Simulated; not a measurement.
# The substitutional impurity Ge_Ca in CaO (Fm-3m) at charge +2

Aim: the structure, spin and electronic states of Ge_Ca in CaO (Fm-3m) with charge +2. The model is a cell of 54 host atoms with 1 Ca taken out and 1 Ge put in.

Program: an electronic-structure code. Level of theory: plane-wave PAW DFT, r2SCAN; relaxation and single points of a defect supercell at fixed charge in a uniform background. Results are calculated unless marked as measured.

## 1. Starting point

The cell holds 54 atoms: 26 Ca, 27 O and 1 Ge. Its edges and angles: a = 10.173 Å, b = 10.173 Å, c = 10.173 Å, α = 60.0°, β = 60.0°, γ = 60.0°. It derives from CaO (space group Fm-3m). Nearest the centre at fractional (0.667, 0.667, 0.333): Ge51 at 0.00 Å, O28 at 2.40 Å, O44 at 2.40 Å, O32 at 2.40 Å, O34 at 2.40 Å, O46 at 2.40 Å, O50 at 2.40 Å, Ca21 at 3.39 Å. The cell carries charge +2.

Structure file:

```xyz
54
Lattice="0.0000 7.1931 7.1931 7.1931 0.0000 7.1931 7.1931 7.1931 0.0000" Properties=species:S:1:pos:R:3 pbc="T T T"
Ca    0.0000    0.0000    0.0000
O     2.3977    2.3977    2.3977
Ca    2.3977    2.3977    0.0000
O     4.7954    4.7954    2.3977
Ca    4.7954    4.7954    0.0000
O     7.1931    7.1931    2.3977
Ca    2.3977    0.0000    2.3977
O     4.7954    2.3977    4.7954
Ca    4.7954    2.3977    2.3977
O     7.1931    4.7954    4.7954
Ca    7.1931    4.7954    2.3977
O     9.5908    7.1931    4.7954
Ca    4.7954    0.0000    4.7954
O     7.1931    2.3977    7.1931
Ca    7.1931    2.3977    4.7954
O     9.5908    4.7954    7.1931
Ca    9.5908    4.7954    4.7954
O    11.9885    7.1931    7.1931
Ca    0.0000    2.3977    2.3977
O     2.3977    4.7954    4.7954
Ca    2.3977    4.7954    2.3977
O     4.7954    7.1931    4.7954
Ca    4.7954    7.1931    2.3977
O     7.1931    9.5908    4.7954
Ca    2.3977    2.3977    4.7954
O     4.7954    4.7954    7.1931
Ca    4.7954    4.7954    4.7954
O     7.1931    7.1931    7.1931
Ca    7.1931    7.1931    4.7954
O     9.5908    9.5908    7.1931
Ca    4.7954    2.3977    7.1931
O     7.1931    4.7954    9.5908
Ca    7.1931    4.7954    7.1931
O     9.5908    7.1931    9.5908
Ca    9.5908    7.1931    7.1931
O    11.9885    9.5908    9.5908
Ca    0.0000    4.7954    4.7954
O     2.3977    7.1931    7.1931
Ca    2.3977    7.1931    4.7954
O     4.7954    9.5908    7.1931
Ca    4.7954    9.5908    4.7954
O     7.1931   11.9885    7.1931
Ca    2.3977    4.7954    7.1931
O     4.7954    7.1931    9.5908
Ca    4.7954    7.1931    7.1931
O     7.1931    9.5908    9.5908
Ca    7.1931    9.5908    7.1931
O     9.5908   11.9885    9.5908
Ca    4.7954    4.7954    9.5908
O     7.1931    7.1931   11.9885
Ge    7.1931    7.1931    9.5908
O     9.5908    9.5908   11.9885
Ca    9.5908    9.5908    9.5908
O    11.9885   11.9885   11.9885
```

Screening for the image-charge correction: ε∞ = 3.85, ε0 = 16.67, computed on the host (DFPT, PBEsol, on the r2SCAN cell), and a cell off the functional's own equilibrium shifts the ionic part.

The cell's shortest repeat is 10.2 Å.

## 2. Relaxing the atoms, r2SCAN

Each atom starts 0.05 Å or so off its site in a random direction: a symmetric start keeps its symmetry, and would miss off-centre moves and Jahn–Teller distortions. Forces are taken at one point at (¼, ¼, ¼). The cell holds 2 electrons fewer than the neutral one, with a uniform background that keeps it neutral on the whole.

qp2.relax/input.yaml reads:

```yaml
crystal:
  lattice:
    - [0.0, 2.39769239, 2.39769239]
    - [2.39769239, 0.0, 2.39769239]
    - [2.39769239, 2.39769239, 0.0]
  atoms:
    - { symbol: Ca, position: [0.0, 0.0, 0.0] }
    - { symbol: O, position: [0.5, 0.5, 0.5] }
  supercell: [3, 3, 3]
  defects: [{ substitution: { at: 50, symbol: Ge } }]
total_charge: 2
basis:
  ecutwfc: 500
  xc_grid: 2
hamiltonian:
  xc: r2scan
  pseudopotentials: { kind: paw, paw: { folder: soft_1 } }
kpoints:
  mp_grid: { grid: [1, 1, 1], shift: [0.25, 0.25, 0.25] }
scf:
  occupations: { method: fixed }
  max_iter: 80
output:
  forces: true
  charged_corrections: { epsilon: 3.85, static_epsilon: 16.67 }
relax:
  f_tol: 0.02
  max_steps: 80
  random_displacement: { amplitude: 0.05, seed: 3190 }
checkpoint:
  write: "../qp2.relax.run"
  compress: false
  write_wavefunctions: true
  write_every: 100000
```

Started as:

```
dft run input.yaml --threads 4 --pin off --max-ram 15073MiB --backend cpu --events-out ev --progress --plain --runs-dir out
```

Numbers of over 12 decimals in the logs are rounded to 6 here.

Output:

```text
[... repeated set-up lines and file paths are left out, and long positions are rounded to six places ...]
Engine: dft, aarch64-unknown-linux-gnu
Pseudopotentials: kind: paw
Pseudopotential: Ca, paw, valence charge 10, recommended cutoff 500 eV (meta_gga), soft_1/Ca.paw
Pseudopotential: O, paw, valence charge 6, recommended cutoff 500 eV (meta_gga), soft_1/O.paw
Pseudopotential: Ge, paw, valence charge 14, recommended cutoff 500 eV (meta_gga), soft_1/Ge.paw
Functional definition: r2SCAN
  parameter k0 = 0.174
  parameter k1 = 0.065
  parameter a1 = 4.9479
  exchange = r2scan_x(k0 = k0, k1 = k1, a1 = a1)
  correlation = r2scan_c
Crystal: 54 atoms, lattice volume = 744.345 Å³
Basis set: ecut = 500 eV, 18883 PW (Γ), exchange–correlation on 150×150×150 points (8 copies of the dense FFT grid, shifted against one another)
Bands: 271, of which v1, the nominal top of the filled ones, is band 217 counted from 1 (216 counted from 0)
Symmetry: 1 space group operations
k-points: 1
Non-local potential: Ca, projectors of the file, l = 0: 3, l = 1: 2, l = 2: 2
Non-local potential: O, projectors of the file, l = 0: 2, l = 1: 2, l = 2: 1
Non-local potential: Ge, projectors of the file, l = 0: 2, l = 1: 2, l = 2: 3, l = 3: 1
PAW form: soft (Blöchl's): semilocal exchange-correlation on the pseudo side does not see the compensation charge
PAW frozen core: Ca, regenerated for the run's functional (the file was generated under x = pbe(κ = 0.804, μ = 0.219515), c = pbe(β = 0.066725))
PAW frozen core: O, regenerated for the run's functional (the file was generated under x = pbe(κ = 0.804, μ = 0.219515), c = pbe(β = 0.066725))
PAW frozen core: Ge, regenerated for the run's functional (the file was generated under x = pbe(κ = 0.804, μ = 0.219515), c = pbe(β = 0.066725))
PAW one-centre angular grid: Ca, 302 points (default); XC on 160 Gauss nodes
PAW one-centre angular grid: O, 302 points (default); XC on 160 Gauss nodes
PAW one-centre angular grid: Ge, 590 points (default); XC on 160 Gauss nodes
Initial density: superposition of atomic densities (chi_scale 0.1, normalization cell, long waves kept (reshape's long-wave potential 0.22 eV rms))
Initial wavefunctions: pseudopotential atomic-orbital guess
Functional: x = r2scan, c = r2scan; τ floored in thin density (d = 2e-4 eV/Å³)
SCF iter   1: F=—  HF=-67145.155574 eV  |F-HF|=—  |Δ(HF+E_count)|=         —  Δρ=8.84e-2  dr2=7.38e1  dr2_τ=1.41e0  ethr=3.10e-3  ⟨swp⟩=5.0  Hψ=830  notcnv=0  defer=53
preconditioner: auto → Resta (q_TF=auto, 2.494 Å⁻¹)  ε∞=3.1  [insulator: Δε(μ)=2.406 eV  Ē_g=18.403 eV  n_scr=180 (ndim 8)  ℏωp=26.6 eV  f_vac=0.000  ε∞_Penn≈3.1]
SCF iter   2: F=—  HF=-67132.569767 eV  |F-HF|=—  |Δ(HF+E_count)|=    1.26e1  Δρ=3.80e-2  dr2=1.40e1  dr2_τ=1.41e0  ethr=3.10e-3  ⟨swp⟩=4.0  Hψ=574  notcnv=0  defer=52
SCF iter   3: F=—  HF=-67131.431770 eV  |F-HF|=—  |Δ(HF+E_count)|=    1.14e0  Δρ=1.91e-2  dr2=2.54e0  dr2_τ=2.56e-1  ethr=3.10e-3  ⟨swp⟩=5.0  Hψ=424  notcnv=0  defer=51
SCF iter   4: F=—  HF=-67131.947715 eV  |F-HF|=—  |Δ(HF+E_count)|=   5.16e-1  Δρ=6.56e-3  dr2=2.72e-1  dr2_τ=2.16e-2  ethr=5.84e-4  ⟨swp⟩=4.0  Hψ=494  notcnv=0  defer=51
SCF iter   5: F=—  HF=-67132.049689 eV  |F-HF|=—  |Δ(HF+E_count)|=   1.02e-1  Δρ=4.57e-3  dr2=1.53e-1  dr2_τ=1.33e-2  ethr=6.26e-5  ⟨swp⟩=3.0  Hψ=421  notcnv=0  defer=52
SCF iter   6: F=—  HF=-67132.022891 eV  |F-HF|=—  |Δ(HF+E_count)|=   2.68e-2  Δρ=1.40e-3  dr2=1.45e-2  dr2_τ=1.44e-3  ethr=3.52e-5  ⟨swp⟩=3.0  Hψ=420  notcnv=0  defer=52
SCF iter   7: F=—  HF=-67132.023020 eV  |F-HF|=—  |Δ(HF+E_count)|=   1.28e-4  Δρ=4.70e-4  dr2=1.64e-3  dr2_τ=1.73e-4  ethr=3.34e-6  ⟨swp⟩=3.0  Hψ=484  notcnv=0  defer=52
SCF iter   8: F=—  HF=-67132.024728 eV  |F-HF|=—  |Δ(HF+E_count)|=   1.71e-3  Δρ=2.32e-4  dr2=3.14e-4  dr2_τ=4.49e-5  ethr=3.78e-7  ⟨swp⟩=2.0  Hψ=417  notcnv=0  defer=52
SCF iter   9: F=—  HF=-67132.024787 eV  |F-HF|=—  |Δ(HF+E_count)|=   5.91e-5  Δρ=9.76e-5  dr2=5.95e-5  dr2_τ=7.17e-6  ethr=7.22e-8  ⟨swp⟩=2.0  Hψ=375  notcnv=0  defer=52
SCF iter  10: F=-67132.024799 eV  HF=-67132.024799 eV  |F-HF|=3.83e-7  |Δ(HF+E_count)|=   1.16e-5  Δρ=3.20e-5  dr2=4.67e-6  dr2_τ=5.63e-7  ethr=2.30e-9  ⟨swp⟩=3.0  Hψ=907  notcnv=0
SCF 1 converged in 10 iterations: F = -67132.024799 eV  dr2 = 4.67e-6
  greatest PAW one-centre occupation: 0.998 electrons in one spin orbital (limit 2), on the Ge atom at site 50 (counted from 0), in its partial waves of l = 2
relax step   1: F+E_penalty+E_count = -67132.02479896 eV  Δ(F+E_penalty+E_count) = +0.000e0 eV  max|allowed force component| = 2.235e0 eV/Å  Δτ_max = 0.0000 Å  (10 SCF iters, dr2 threshold 1.00e-5 eV, accepted)
[... the SCF cycles and remarks between the steps are left out from here to the last step ...]
relax step   2: F+E_penalty+E_count = -67134.36114864 eV  Δ(F+E_penalty+E_count) = -2.336e0 eV  max|allowed force component| = 1.532e0 eV/Å  Δτ_max = 0.1950 Å  (7 SCF iters, dr2 threshold 1.00e-4 eV, accepted)
relax step   3: F+E_penalty+E_count = -67135.45395815 eV  Δ(F+E_penalty+E_count) = -1.093e0 eV  max|allowed force component| = 4.439e-1 eV/Å  Δτ_max = 0.1992 Å  (7 SCF iters, dr2 threshold 1.00e-4 eV, accepted)
relax step   4: F+E_penalty+E_count = -67135.63647174 eV  Δ(F+E_penalty+E_count) = -1.825e-1 eV  max|allowed force component| = 2.318e-1 eV/Å  Δτ_max = 0.0450 Å  (6 SCF iters, dr2 threshold 1.65e-5 eV, accepted)
relax step   5: F+E_penalty+E_count = -67135.66093434 eV  Δ(F+E_penalty+E_count) = -2.446e-2 eV  max|allowed force component| = 2.707e-2 eV/Å  Δτ_max = 0.0488 Å  (6 SCF iters, dr2 threshold 4.51e-6 eV, accepted)
SCF iter   1: F=—  HF=-67135.658997 eV  |F-HF|=—  |Δ(HF+E_count)|=         —  Δρ=2.64e-4  dr2=4.27e-4  dr2_τ=5.26e-3  ethr=1.60e-6  ⟨swp⟩=5.0  Hψ=486  notcnv=0  defer=51
SCF iter   2: F=—  HF=-67135.659849 eV  |F-HF|=—  |Δ(HF+E_count)|=   8.51e-4  Δρ=1.28e-4  dr2=1.09e-4  dr2_τ=1.03e-5  ethr=9.84e-8  ⟨swp⟩=2.0  Hψ=508  notcnv=0  defer=52
SCF iter   3: F=—  HF=-67135.659850 eV  |F-HF|=—  |Δ(HF+E_count)|=   8.71e-7  Δρ=6.54e-5  dr2=2.55e-5  dr2_τ=4.15e-6  ethr=2.51e-8  ⟨swp⟩=2.0  Hψ=410  notcnv=0  defer=47
SCF iter   4: F=—  HF=-67135.661281 eV  |F-HF|=—  |Δ(HF+E_count)|=   1.43e-3  Δρ=1.73e-5  dr2=1.45e-6  dr2_τ=2.96e-7  ethr=5.87e-9  ⟨swp⟩=2.0  Hψ=332  notcnv=0  defer=47
SCF iter   5: F=—  HF=-67135.661281 eV  |F-HF|=—  |Δ(HF+E_count)|=   9.78e-7  Δρ=4.50e-6  dr2=1.59e-7  dr2_τ=2.76e-8  ethr=3.33e-10  ⟨swp⟩=2.0  Hψ=441  notcnv=0  defer=47
SCF iter   6: F=-67135.661282 eV  HF=-67135.661282 eV  |F-HF|=4.15e-9  |Δ(HF+E_count)|=   3.45e-8  Δρ=2.17e-6  dr2=2.32e-8  dr2_τ=3.02e-9  ethr=2.30e-11  ⟨swp⟩=4.0  Hψ=788  notcnv=0
SCF 6 converged in 6 iterations: F = -67135.661282 eV  dr2 = 2.32e-8
relax step   6: F+E_penalty+E_count = -67135.66128151 eV  Δ(F+E_penalty+E_count) = -3.472e-4 eV  max|allowed force component| = 2.541e-3 eV/Å  Δτ_max = 0.0053 Å  (6 SCF iters, accepted)
NSCF: frozen V_eff on 1 k-points
the band table was solved once a step of the walk had ended and its energy, with any forces and stress, was formed, with the checks that follow a solve (1244 applications of the Hamiltonian). They found nothing against the state; [...]
iter 1 solved again at ethr=5.30e-12 eV; its pass at ethr=3.10e-3 eV (dr2=2.30e-8 eV) is discarded
SCF iter   1: F=—  HF=-67135.661282 eV  |F-HF|=—  |Δ(HF+E_count)|=         —  Δρ=2.17e-6  dr2=2.31e-8  dr2_τ=3.02e-9  ethr=5.30e-12  ⟨swp⟩=1.0  Hψ=753  notcnv=0
SCF iter   2: F=-67135.661282 eV  HF=-67135.661282 eV  |F-HF|=2.10e-9  |Δ(HF+E_count)|=   2.15e-9  Δρ=9.48e-7  dr2=4.05e-9  dr2_τ=9.06e-10  ethr=5.30e-12  ⟨swp⟩=3.0  Hψ=600  notcnv=0
SCF 7 converged in 2 iterations: F = -67135.661282 eV  dr2 = 4.05e-9
NSCF: frozen V_eff on 1 k-points
the band table was solved once a step of the walk had ended and its energy, with any forces and stress, was formed, with the checks that follow a solve (881 applications of the Hamiltonian). They found nothing against the state; [...]
SCF converged after 2 iterations
Free energy (F): -67135.661282 eV
Harris-Foulkes:  -67135.661282 eV  (|F-HF|=2.10e-9)
Internal energy: -67135.661282 eV  (E = F + TS)
E sigma→0 (E₀):  -67135.661282 eV
Fermi energy:    7.386600 eV
--- Per-component energies (eV) ---
  E_band       = -3104.011610
  E_kinetic    = 11319.437959
  E_local      = -26098.455155  (includes V_loc(G=0)·N_el)
  E_nonlocal   = 3946.421034
  E_hartree    = 9076.757633
  E_xc         = -5319.114520
  E_vxc        = -7550.809669  (∫ρ·V_xc dr)
  E_paw        = -29128.023142  (= ΣΔE_a)
  E_vpaw       = -3338.582136  (= ΣTr[D̂ρ^β])
  E_aug_tail   = 0.007170  (compensation charges beyond the density's cutoff)
  E_vtau       = 464.453546  (kinetic-family band-sum trace: ∫τ·v_τ [+ j·A + Jᵃ·Aᵃ] dr)
  E_ewald      = -30925.006786
  E_core_change = -7.685475  (= ΣΔE_core)
  E_smearing   = -0.000000  (= −TS)
  E_closure    = -0.000000  (closes the sum)
  E_deformation_potential = 38.331885  (in the stress; not in F)
  Σ components = -67135.661282   (vs F -67135.661282, Δ=0.00e0)
--- Forces (eV/Å), atoms counted from 1 ---
  atom   1  Ca    -0.00136837    -0.00232979    -0.00058623
  atom   2  O      0.00008847    -0.00144079    -0.00071531
  [... 25 atoms left out ...]
  atom  28  O      0.00066237    -0.00055720    -0.00051032
  [... 3 atoms left out ...]
  atom  32  O      0.00051627     0.00019947    -0.00032743
  atom  33  Ca     0.00029475    -0.00070043    -0.00046738
  atom  34  O      0.00050621    -0.00167070    -0.00040457
  atom  35  Ca     0.00044327    -0.00040803    -0.00041627
  [... 8 atoms left out ...]
  atom  44  O      0.00058428    -0.00096376     0.00007419
  atom  45  Ca     0.00086423    -0.00076123    -0.00091754
  atom  46  O      0.00008081    -0.00071553     0.00016690
  [... 3 atoms left out ...]
  atom  50  O     -0.00039592    -0.00052599    -0.00076304
  atom  51  Ge     0.00072994    -0.00163115    -0.00029502
  [... 3 atoms left out ...]
  max |Σ_I F_I| component: 5.37e-2 eV/Å
--- Charged-cell corrections in eV (Makov–Payne, q = +2.000 e, ε = 16.670) ---
  F (periodic)     = -67135.661282  (uncorrected; the corrections below are reported, never added to it)
  E_corr1          = +0.550589  (monopole, q²α_M/2εL)
  F Makov-Payne    = -67135.110692  (F + E_corr1; no measured alignment; for a localised charge, not one spread in a band: unchecked)
  no potential alignment in this run, which stands beside a crystal: run the host's input off dft write-host-input, and read the two finished runs by dft place-levels (neither reads a slab, a wire or a sheet, whose cell leaves a vacuum)
--- Band table (eV) ---
  k-point 0: bands = ["-31.8682", "-31.8278", "-31.8270", "-31.8269", [... 263 left out ...] "15.7205", "15.7988", "15.7989", "15.8650"]
--- Relaxed structure (6 steps of the walk, 6 accepted, 0 SCFs on fresh bases) ---
  F+E_penalty+E_count = -67135.66128151 eV   max|allowed force component| = 2.541e-3 eV/Å
  atoms:
    - { symbol: Ca, position: [0.001803, 0.002995, -0.002790] }
    - { symbol: O, position: [0.166001, 0.167181, 0.164577] }
    [... 25 atoms left out ...]
    - { symbol: O, position: [0.525823, 0.526967, 0.473300] }
    [... 3 atoms left out ...]
    - { symbol: O, position: [0.525782, 0.807381, 0.192895] }
    - { symbol: Ca, position: [0.333715, 0.667116, 0.333070] }
    - { symbol: O, position: [0.525805, 0.807319, 0.473298] }
    - { symbol: Ca, position: [0.333663, 0.667163, 0.665406] }
    [... 8 atoms left out ...]
    - { symbol: O, position: [0.806212, 0.526948, 0.192926] }
    - { symbol: Ca, position: [0.665934, 0.334898, 0.333053] }
    - { symbol: O, position: [0.806209, 0.526907, 0.473327] }
    [... 3 atoms left out ...]
    - { symbol: O, position: [0.806185, 0.807347, 0.192904] }
    - { symbol: Ge, position: [0.666011, 0.667130, 0.333118] }
    [... 3 atoms left out ...]
```

Run time: 90 s. Hardware: 4 threads of Arm Neoverse V2, shared host; peak memory 1.9 GiB.

Relaxation path:

```
step  energy less that of the first step (eV)  largest force component (eV/Å)
   1                                   0.0000                          2.2350
   2                                  -2.3363                          1.5324
   3                                  -3.4292                          0.4439
   4                                  -3.6117                          0.2318
   5                                  -3.6361                          0.0271
   6                                  -3.6365                          0.0025
```

The atoms that moved most (Å, from the sites as typed, ahead of the random displacement, the mean shift of all atoms taken out):

```
atom      dx      dy      dz  length
 O28   0.000   0.000   0.381   0.381
 O34  -0.381   0.000   0.000   0.381
 O44   0.381   0.000   0.000   0.381
 O50   0.000   0.000  -0.381   0.381
 O32   0.000   0.381   0.000   0.381
 O46   0.000  -0.380   0.000   0.380
 Ca7  -0.036   0.001   0.001   0.036
Ca29   0.001   0.000  -0.036   0.036
```

The largest force component ends at 0.0025 eV/Å, within the tolerance of 0.02 eV/Å. The energy fell by 3.64 eV, counted from the randomly displaced start.

Neighbours of Ge51 at the end:

```
atom  distance (Å)
 O28         2.017
 O34         2.017
 O44         2.017
 O50         2.017
 O46         2.017
 O32         2.017
Ca15         3.380
 Ca9         3.380
Ca53         3.380
Ca47         3.380
Ca13         3.380
Ca45         3.380
Ca49         3.380
Ca39         3.381
Ca35         3.381
Ca37         3.381
```

(Continued in part 2 of 2.)

[Logs are printed without paths, hosts, clocks, repeated set-up lines and the standing remarks that a program may print on its own settings, such as how far it seeks lower states.]

[Hosts, paths, dates, database ids (printed as entryN), source tags and the programs' standing remarks are cut or masked in the printed files.]

[A defect's name tells the site on which it was built; relaxed atoms can leave that site.]

[For some hosts the program warned that the k-mesh of the response run may be too coarse for force constants and the static dielectric constant; such warnings are not shown here.]
